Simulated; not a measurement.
# LiF (Fm-3m): Li_i (8-fold void), q = +1, part 2 of 2

One charge state (+1) of a self-interstitial in LiF (Fm-3m), run in a cell of 54 host atoms with 1 Li put in.

Plane-wave PAW DFT, PBEsol and HSE06; relaxation and single points of a defect supercell at fixed charge in a uniform background.

So far: Set-up; Geometry, PBEsol.

## 3. Relaxing the atoms, HSE06

Level of this step: plane-wave PAW DFT, HSE06; relaxation of all atoms of a supercell at fixed charge in a uniform background; PAW set soft_1.

A change of functional changes the forces, most of all where a carrier localises, so the structure is relaxed again under HSE06.

The sampling is now the zone centre alone.

File qp1.hrelax/input.yaml:

```yaml
crystal:
  checkpoint: "../qp1.relax.run"
  host: checkpoint
total_charge: 1
basis:
  ecutwfc: 420
  xc_grid: 2
hamiltonian:
  xc: hse06
  pseudopotentials: { kind: paw, paw: { folder: soft_1 } }
kpoints:
  mp_grid: { grid: [1, 1, 1] }
scf:
  occupations: { method: fixed }
  max_iter: 60
output:
  forces: true
  charged_corrections:
    epsilon: 2.09
    static_epsilon: 9.46
    defect_position: [0.083333, 0.75, 0.75]
relax:
  f_tol: 0.03
  max_steps: 40
  escape_saddle: false
checkpoint:
  read: "../qp1.relax.run"
  write: "../qp1.hrelax.run"
  compress: false
  write_wavefunctions: true
  write_every: 100000
```

Started as:

```bash
> dft run input.yaml --threads 4 --pin off --max-ram 14131MiB --backend cpu --events-out ev --progress --plain --runs-dir out
```

Numbers of over 12 decimals in the logs are rounded to 6 here.

The program printed:

```text
[...]
Warning: checkpoint.read: hamiltonian.xc differs: saved pbesol, current hse06; the SCF iterates under this deck's functional from the saved state
crystal.checkpoint: the structure is that of <dir>, a `relax` run, at its step 6: its result, under pbesol at a charge of 1 e; 55 atoms read, 0 with a starting moment; this deck's functional is hse06; crystal.structure_sha256 for this input is
exact exchange: scf.exx.singularity resolves to wigner_seitz, which cuts the screened interaction at the faces of the exchange supercell's Wigner-Seitz cell, so that each pair interacts once, at the shortest of its separations (the periodic images that this [...]
[...]
davidson cushion auto → on  (no smearing: the cushion is to keep the highest requested band from converging to the state above it; pin scf.eigensolver.cushion to override)
Crystal: 55 atoms, lattice volume = 434.138 Å³
Basis set: ecut = 420 eV, 8441 PW (Γ), exchange–correlation on 120×120×120 points (8 copies of the dense FFT grid, shifted against one another)
Bands: 191, of which v1, the nominal top of the filled ones, is band 136 counted from 1 (135 counted from 0)
Symmetry: 1 space group operations
[...]
k-points: 1
[...]
iter 1 solved again at ethr=2.23e-4 eV; its pass at ethr=1.00e-1 eV (dr2=6.06e-1 eV) is discarded
[...]
SCF iter   6: F=-27645.957498 eV  HF=-27645.957498 eV  |F-HF|=2.19e-7  |Δ(HF+E_count)|=   3.80e-6  Δρ=7.23e-6  dr2=7.31e-8  ethr=7.39e-9  ⟨swp⟩=2.0  Hψ=942  notcnv=0
SCF 1 converged in 6 iterations: F = -27645.957498 eV  dr2 = 7.31e-8
[...]
Exchange kernel: α = 0.2500, screened, ω = 0.2079 Å⁻¹, Wigner–Seitz truncation, v(0) = 756.1773 eV·Å³, q-mesh 1×1×1, nearest image of the exchange supercell L = 8.50 Å, pair-density grid 36×36×36, without the augmentation charges, whose exchange is taken in [...]
Frozen-core exchange: fock
[...]
SCF iter   7: F=-27644.865923 eV  HF=-27644.865985 eV  |F-HF|=6.20e-5  |Δ(HF+E_count)|=   7.25e-5  Δρ=2.26e-5  dr2=5.27e-6  ethr=4.99e-9  ⟨swp⟩=4.0  Hψ=670  notcnv=0
SCF 2 stopped early in 7 iterations: F = -27644.865923 eV  dr2 = 5.27e-6
  Residual-converged pass: ⟨swp⟩=2.0  Hψ=366  notcnv=0  max |occ|·‖R‖ = 6.2e-6 eV (tolerance 6.7e-6 eV)  dr2=5.27e-6  dr2_onsite=9.97e-8  max |Δocc| = 0.0e0
hybrid outer 1: dexx = +6.281e-2 eV, tail = 1.18e-4 eV
SCF iter   1: F=—  HF=-27644.867721 eV  |F-HF|=—  |Δ(HF+E_count)|=         —  Δρ=5.12e-5  dr2=7.87e-6  ethr=2.17e-7  ⟨swp⟩=3.0  Hψ=502  notcnv=0
[...]
SCF iter   4: F=-27644.867721 eV  HF=-27644.867721 eV  |F-HF|=2.21e-9  |Δ(HF+E_count)|=   6.84e-9  Δρ=8.85e-7  dr2=1.24e-9  ethr=3.74e-11  ⟨swp⟩=3.0  Hψ=556  notcnv=0
SCF 3 converged in 4 iterations: F = -27644.867721 eV  dr2 = 1.24e-9
[...]
hybrid outer 2: dexx = +1.215e-6 eV, tail = 3.23e-8 eV, Δε = 4.71e-4 eV (about 8.07e-6 eV left of the loop's levels), ΔF = 1.26e-3 eV/Å (tail 1.88e-4)
relax step   1: F+E_penalty+E_count = -27644.86772100 eV  Δ(F+E_penalty+E_count) = +0.000e0 eV  max|allowed force component| = 3.319e-2 eV/Å  Δτ_max = 0.0000 Å  (17 SCF iters, accepted)
[...]
SCF iter   6: F=-27644.868360 eV  HF=-27644.868360 eV  |F-HF|=5.94e-9  |Δ(HF+E_count)|=   3.31e-7  Δρ=4.15e-6  dr2=7.82e-8  ethr=4.88e-10  ⟨swp⟩=4.0  Hψ=547  notcnv=0
SCF 4 converged in 6 iterations: F = -27644.868360 eV  dr2 = 7.82e-8
[...]
hybrid outer 1: dexx = +1.563e-3 eV, tail = 2.19e-6 eV
SCF iter   1: F=—  HF=-27644.868308 eV  |F-HF|=—  |Δ(HF+E_count)|=         —  Δρ=6.45e-6  dr2=2.42e-7  ethr=4.03e-9  ⟨swp⟩=3.0  Hψ=488  notcnv=0
SCF iter   2: F=-27644.868308 eV  HF=-27644.868308 eV  |F-HF|=1.03e-9  |Δ(HF+E_count)|=   8.42e-8  Δρ=2.00e-6  dr2=9.13e-9  ethr=8.18e-11  ⟨swp⟩=4.0  Hψ=557  notcnv=0
SCF 5 converged in 2 iterations: F = -27644.868308 eV  dr2 = 9.13e-9
[...]
relax step   2: F+E_penalty+E_count = -27644.86830783 eV  Δ(F+E_penalty+E_count) = -5.868e-4 eV  max|allowed force component| = 2.069e-2 eV/Å  Δτ_max = 0.0011 Å  (8 SCF iters, accepted)
hybrid SCF converged: 2 outer / 8 inner (+0 warm-up), last move |dexx| = 3.17e-8 eV, tail = 1.93e-8 eV
Stability not checked: this state was not tested for a lower state beside it, because the functional holds exact exchange (a hybrid, or Hartree-Fock), whose exchange loop this test does not read (fock_operator; see scf.lower_state_search)
Free energy (F): -27644.868308 eV
[...]
Internal energy: -27644.868308 eV  (E = F + TS)
E sigma→0 (E₀):  -27644.868308 eV
Fermi energy:    -0.483407 eV
[...]
--- Forces (eV/Å), atoms counted from 1 ---
  atom   1  Li     0.00478224     0.00321908     0.00368496
  atom   2  F      0.00235806     0.00003886     0.00003377
  [... 2 atoms left out ...]
  atom   5  Li     0.01501199    -0.01900582     0.01524013
  [... 6 atoms left out ...]
  atom  12  F      0.00507617    -0.01008734     0.00479830
  atom  13  Li     0.01519882     0.01508571    -0.01923549
  [... 2 atoms left out ...]
  atom  16  F      0.00436224     0.00595337    -0.00945557
  atom  17  Li    -0.01213046    -0.01213329    -0.01204328
  atom  18  F     -0.01591436    -0.01535089    -0.01453379
  [... 9 atoms left out ...]
  atom  28  F      0.02061598     0.00542320     0.00524324
  [... 6 atoms left out ...]
  atom  35  Li    -0.01891316     0.01494214     0.01522345
  [... 18 atoms left out ...]
  atom  54  F     -0.01205858     0.00807818     0.00773160
  atom  55  Li     0.01329005     0.00993408     0.01083473
  max |Σ_I F_I| component: 1.07e-4 eV/Å
--- Charged-cell corrections in eV (Makov–Payne, q = +1.000 e, ε = 9.460) ---
[...]
E_corr1          = +0.290309  (monopole, q²α_M/2εL)
[...]
--- Band table (eV) ---
[...]
guard bands above this table: 18 of the run's 191 bands. The solve was not asked for them (output.publish_guard_bands: true or output.eigenvalues: true publishes all)
--- Relaxed structure (2 steps of the walk, 2 accepted, 0 SCFs on fresh bases) ---
  F+E_penalty+E_count = -27644.86830783 eV   max|allowed force component| = 2.069e-2 eV/Å
  atoms:
    - { symbol: Li, position: [-0.001338, 0.002410, 0.003061] }
    - { symbol: F, position: [0.165525, 0.167218, 0.167843] }
    [... 2 atoms left out ...]
    - { symbol: Li, position: [-0.018155, 0.052911, 0.649891] }
    [... 6 atoms left out ...]
    - { symbol: F, position: [0.165848, 0.500676, 0.833932] }
    - { symbol: Li, position: [-0.018138, 0.649298, 0.053559] }
    [... 2 atoms left out ...]
    - { symbol: F, position: [0.165710, 0.833358, 0.501344] }
    - { symbol: Li, position: [-0.018578, 0.648912, 0.649484] }
    - { symbol: F, position: [0.165544, 0.833095, 0.833814] }
    [... 9 atoms left out ...]
    - { symbol: F, position: [0.501793, 0.498882, 0.499478] }
    [... 6 atoms left out ...]
    - { symbol: Li, position: [0.385369, 0.649285, 0.649964] }
    [... 18 atoms left out ...]
    - { symbol: F, position: [0.833027, 0.833354, 0.833960] }
    - { symbol: Li, position: [0.082281, 0.749857, 0.750539] }
```

Elapsed: 49 s, on 4 threads of Arm Neoverse V1, shared host; peak memory 0.95 GiB; 2.9 min of CPU time.

No atom moved by 0.005 Å in the relaxation.

The largest force component ends at 0.0207 eV/Å, within the tolerance of 0.03 eV/Å. The energy fell by 0.00 eV.

Neighbours of Li55 at the end:

```
atom  distance (Å)
 F12         1.729
 F16         1.729
 F54         1.730
 F18         1.733
Li17         2.102
Li13         2.103
 Li5         2.103
Li35         2.103
```

## 4. Levels and charges at this geometry

This run also reports how far each state near the gap is spread.

File qp1.hyb/input.yaml:

```yaml
crystal:
  checkpoint: "../qp1.hrelax.run"
  host: checkpoint
total_charge: 1
basis:
  ecutwfc: 420
  xc_grid: 2
hamiltonian:
  xc: hse06
  pseudopotentials: { kind: paw, paw: { folder: soft_1 } }
kpoints:
  mp_grid: { grid: [1, 1, 1] }
scf:
  occupations: { method: fixed }
  max_iter: 60
output:
  forces: true
  charged_corrections:
    epsilon: 2.09
    static_epsilon: 9.46
    defect_position: [0.083333, 0.75, 0.75]
  eigenvalues: true
  eigenstates: { localisation: true }
  populations: true
checkpoint:
  read: "../qp1.hrelax.run"
  write: "../qp1.hyb.run"
  compress: false
  write_wavefunctions: false
  write_every: 100000
```

The program printed:

```text
[...]
Crystal: 55 atoms, lattice volume = 434.138 Å³
Basis set: ecut = 420 eV, 8441 PW (Γ), exchange–correlation on 120×120×120 points (8 copies of the dense FFT grid, shifted against one another)
Bands: 191, of which v1, the nominal top of the filled ones, is band 136 counted from 1 (135 counted from 0)
Symmetry: 1 space group operations
[...]
k-points: 1
[...]
Stability of the state it starts from, as read at its close in the unpolarized treatment: not read, because the functional holds exact exchange (a hybrid, or Hartree-Fock), whose exchange loop this test does not read (fock_operator)
[...]
Frozen-core exchange: fock
[...]
SCF iter   2: F=-27644.868308 eV  HF=-27644.868308 eV  |F-HF|=1.93e-10  |Δ(HF+E_count)|=   1.72e-9  Δρ=9.17e-7  dr2=1.02e-9  ethr=4.56e-12 (applied; sched 2.54e-12)  ⟨swp⟩=3.0  Hψ=468  notcnv=0
SCF 1 converged in 2 iterations: F = -27644.868308 eV  dr2 = 1.02e-9
[...]
atom  35  Li    -0.01891798     0.01494415     0.01522625
  [... 18 atoms left out ...]
  atom  54  F     -0.01175162     0.00789469     0.00756039
  atom  55  Li     0.01329403     0.00993852     0.01084032
  max |Σ_I F_I| component: 2.02e-5 eV/Å
--- Charged-cell corrections in eV (Makov–Payne, q = +1.000 e, ε = 2.090 of the electrons, 9.460 with the ions) ---
[...]
E_corr1          = +1.314032  (monopole, q²α_M/2εL)
  F Makov-Payne    = n/a  (the rows are of the electrons' constant alone; dft place-levels tells what screens the charge)
[...]
--- Band table (eV) ---
[...]
--- Löwdin populations: 55 sites ---
  site symbol       q [e]
     0     Li      2.2051
     1      F      7.7401
  [... 2 atoms left out ...]
     4     Li      2.2001
  [... 6 atoms left out ...]
    11      F      7.7327
    12     Li      2.2001
  [... 2 atoms left out ...]
    15      F      7.7327
    16     Li      2.2000
    17      F      7.7325
  [... 9 atoms left out ...]
    27      F      7.7404
  [... 6 atoms left out ...]
    34     Li      2.2001
  [... 18 atoms left out ...]
    53      F      7.7327
    54     Li      2.2000
  spilling = 0.004871 (of n_electrons = 272.000000)
[key lines of the parts left out:]
Free energy (F): -27644.868308 eV
Fermi energy:    -0.483397 eV
```

The job ended after 22 s (4 threads; peak memory 0.96 GiB).

States next to the filling edge at the first k-point, on the run's own zero (eigenstates.tsv). The participation number counts the atoms that a state is spread over, of 55; bands count from 0.

| spin | band | energy (eV) | occupation | participation | largest share on | share |
| --- | --- | --- | --- | --- | --- | --- |
| both | 130 | -0.642 | 2.00 | 8.1 | F46 | 0.30 |
| both | 131 | -0.642 | 2.00 | 8.4 | F46 | 0.30 |
| both | 132 | -0.642 | 2.00 | 8.2 | F46 | 0.30 |
| both | 133 | -0.483 | 2.00 | 16.8 | F22 | 0.13 |
| both | 134 | -0.483 | 2.00 | 16.9 | F26 | 0.12 |
| both | 135 | -0.483 | 2.00 | 16.3 | F38 | 0.14 |
| both | 136 | 11.035 | 0.00 | 50.0 | F12 | 0.03 |
| both | 137 | 12.495 | 0.00 | 39.2 | F20 | 0.04 |
| both | 138 | 12.576 | 0.00 | 39.3 | F18 | 0.07 |
| both | 139 | 12.579 | 0.00 | 39.7 | F16 | 0.06 |
| both | 140 | 12.579 | 0.00 | 39.8 | F12 | 0.06 |

Under HSE06 at the zone centre alone, the highest filled state is spread over 16 of 55 atoms, and the lowest empty one, 11.52 eV above it, is spread over 50 of 55 atoms.

Löwdin populations of the atoms near the centre, and their excess over far atoms of the same element, which can also hold differences between inequivalent host sites (the log counts sites from 0):

```
atom  distance from the centre (Å)  electrons  excess
Li55                          0.01      2.200  -0.005
 F16                          1.73      7.733  -0.007
 F18                          1.73      7.733  -0.008
 F12                          1.73      7.733  -0.007
 F54                          1.74      7.733  -0.007
Li35                          2.10      2.200  -0.005
 Li5                          2.10      2.200  -0.005
Li17                          2.11      2.200  -0.005
```

## 5. Single point on the relaxed structure

The energy is taken again at one point at (¼, ¼, ¼), on the same structure.

The sampling is now one point at (¼, ¼, ¼).

qp1.hybq/input.yaml, as its differences from qp1.hyb/input.yaml of step 4:

```diff
@@ -11,3 +11,3 @@
 kpoints:
-  mp_grid: { grid: [1, 1, 1] }
+  mp_grid: { grid: [1, 1, 1], shift: [0.25, 0.25, 0.25] }
 scf:
@@ -22,7 +22,5 @@
   eigenvalues: true
-  eigenstates: { localisation: true }
-  populations: true
 checkpoint:
   read: "../qp1.hrelax.run"
-  write: "../qp1.hyb.run"
+  write: "../qp1.hybq.run"
   compress: false
```

The program printed:

```text
[...]
Warning: kpoints.mp_grid.shift: disabling space-group detection — at a shift other than 0 and half a step a hybrid functional's run that is held to the crystal's symmetry can end above its lowest state, and by default nothing tells of it, so the full k-mesh [...]
[...]
Crystal: 55 atoms, lattice volume = 434.138 Å³
Basis set: ecut = 420 eV, 8441 PW (Γ), exchange–correlation on 120×120×120 points (8 copies of the dense FFT grid, shifted against one another)
Bands: 191, of which v1, the nominal top of the filled ones, is band 136 counted from 1 (135 counted from 0)
Symmetry: 1 space group operations
k-points: 1
[...]
SCF iter   3: F=-27646.230591 eV  HF=-27646.232787 eV  |F-HF|=2.20e-3  |Δ(HF+E_count)|=   1.18e-2  Δρ=1.95e-3  dr2=8.29e-3  ethr=1.59e-5  ⟨swp⟩=3.0  Hψ=524  notcnv=0
SCF 1 stopped early in 3 iterations: F = -27646.230591 eV  dr2 = 8.29e-3
[...]
Frozen-core exchange: fock
[...]
E sigma→0 (E₀):  -27645.099549 eV
Fermi energy:    -0.511114 eV
[...]
--- Forces (eV/Å), atoms counted from 1 ---
  atom   1  Li     0.00380467     0.00315266     0.00361884
  atom   2  F      0.00159868     0.00013114     0.00008541
  [... 2 atoms left out ...]
  atom   5  Li     0.01291428    -0.01335823     0.01312533
  [... 6 atoms left out ...]
  atom  12  F      0.00422276    -0.00509395     0.00391781
  atom  13  Li     0.01309948     0.01297664    -0.01358342
  [... 2 atoms left out ...]
  atom  16  F      0.00348535     0.00506469    -0.00447704
  atom  17  Li    -0.01309471    -0.01310207    -0.01301891
  atom  18  F     -0.00887839    -0.00835029    -0.00751909
  [... 9 atoms left out ...]
  atom  28  F      0.01666136     0.00560698     0.00545266
  [... 6 atoms left out ...]
  atom  35  Li    -0.01326685     0.01283090     0.01311965
  [... 18 atoms left out ...]
  atom  54  F     -0.00707418     0.00718310     0.00683076
  atom  55  Li     0.00552240     0.00216963     0.00305968
  max |Σ_I F_I| component: 1.78e-5 eV/Å
[...]
E_corr1          = +1.314032  (monopole, q²α_M/2εL)
[...]
--- Band table (eV) ---
[...]
[key lines of the parts left out:]
Free energy (F): -27645.099549 eV
```

It took 72 s on 4 threads; peak memory 1.1 GiB; 4.2 min of CPU time.

Under HSE06 at one point at (¼, ¼, ¼) the largest force component on this structure is 0.02 eV/Å. Filled and empty levels lie 11.75 eV apart.

From the caveats of place-levels on the HSE06 run of this state at one point at (¼, ¼, ¼), each cut to its opening words:

- charge +1: how wide its charge is, is not read beside other atoms or cores, and a band state would take no correction
- charge +1: its alignment with the host at atomic sites is doubtful: the mean over the far sites moves by -0.0535 eV from their farther parts to their nearer, more than [...]
- charge +1: its displacements don't fall off away from the defect: farther atoms stand 0.013 Å off the host's places

## 6. What came out

```json
{"charge": "+1", "total moment": "none, the run has no spin polarisation", "energy gained in the first finished relaxation of this state as set up": "2.64 eV, from the start as set up", "largest displacement from the places given at the start (HSE06)": "0.38 Å, counted against the far atoms", "neighbours of Li55 (HSE06)": "F 1.73, F 1.73, F 1.73, F 1.73, Li 2.10, Li 2.10, Li 2.10, Li 2.10 Å", "correction by place-levels, image charge and alignment (HSE06)": "0.46 eV", "highest filled state at the first k-point": "spread over 16 of 55 atoms", "lowest empty state at the first k-point": "11.52 eV above it, spread over 50 of 55 atoms"}
```

What this shows: At charge +1 the cell relaxes by 2.64 eV from its start (a figure that depends in part on that start) in its first finished relaxation; after the last one (HSE06) atoms stand up to 0.38 Å from the places given at the start; at the first k-point the highest filled state is spread over 16 of 55 atoms and the lowest empty one lies 11.52 eV above it. place-levels (HSE06) holds charge +1 at 0 μB, and puts (+1/0) at 11.08 eV (no change of the lowest state) above the valence top, with a gap of 11.55 eV. The energy fell by 2.643 eV from the randomly displaced start; against the sites as typed, Li17 ends farthest off, by 0.37 Å, once the mean shift is taken out. What this leaves open: one k-point off the zone centre stands for the whole zone; the images are only 8.5 Å apart.

[Logs are printed without paths, hosts, clocks, repeated set-up lines and the standing remarks that a program may print on its own settings, such as how far it seeks lower states.]

[Hosts, paths, dates, database ids (printed as entryN), source tags and the programs' standing remarks are cut or masked in the printed files.]

[A defect's name tells the site on which it was built; relaxed atoms can leave that site.]

[For some hosts the program warned that the k-mesh of the response run may be too coarse for force constants and the static dielectric constant; such warnings are not shown here.]
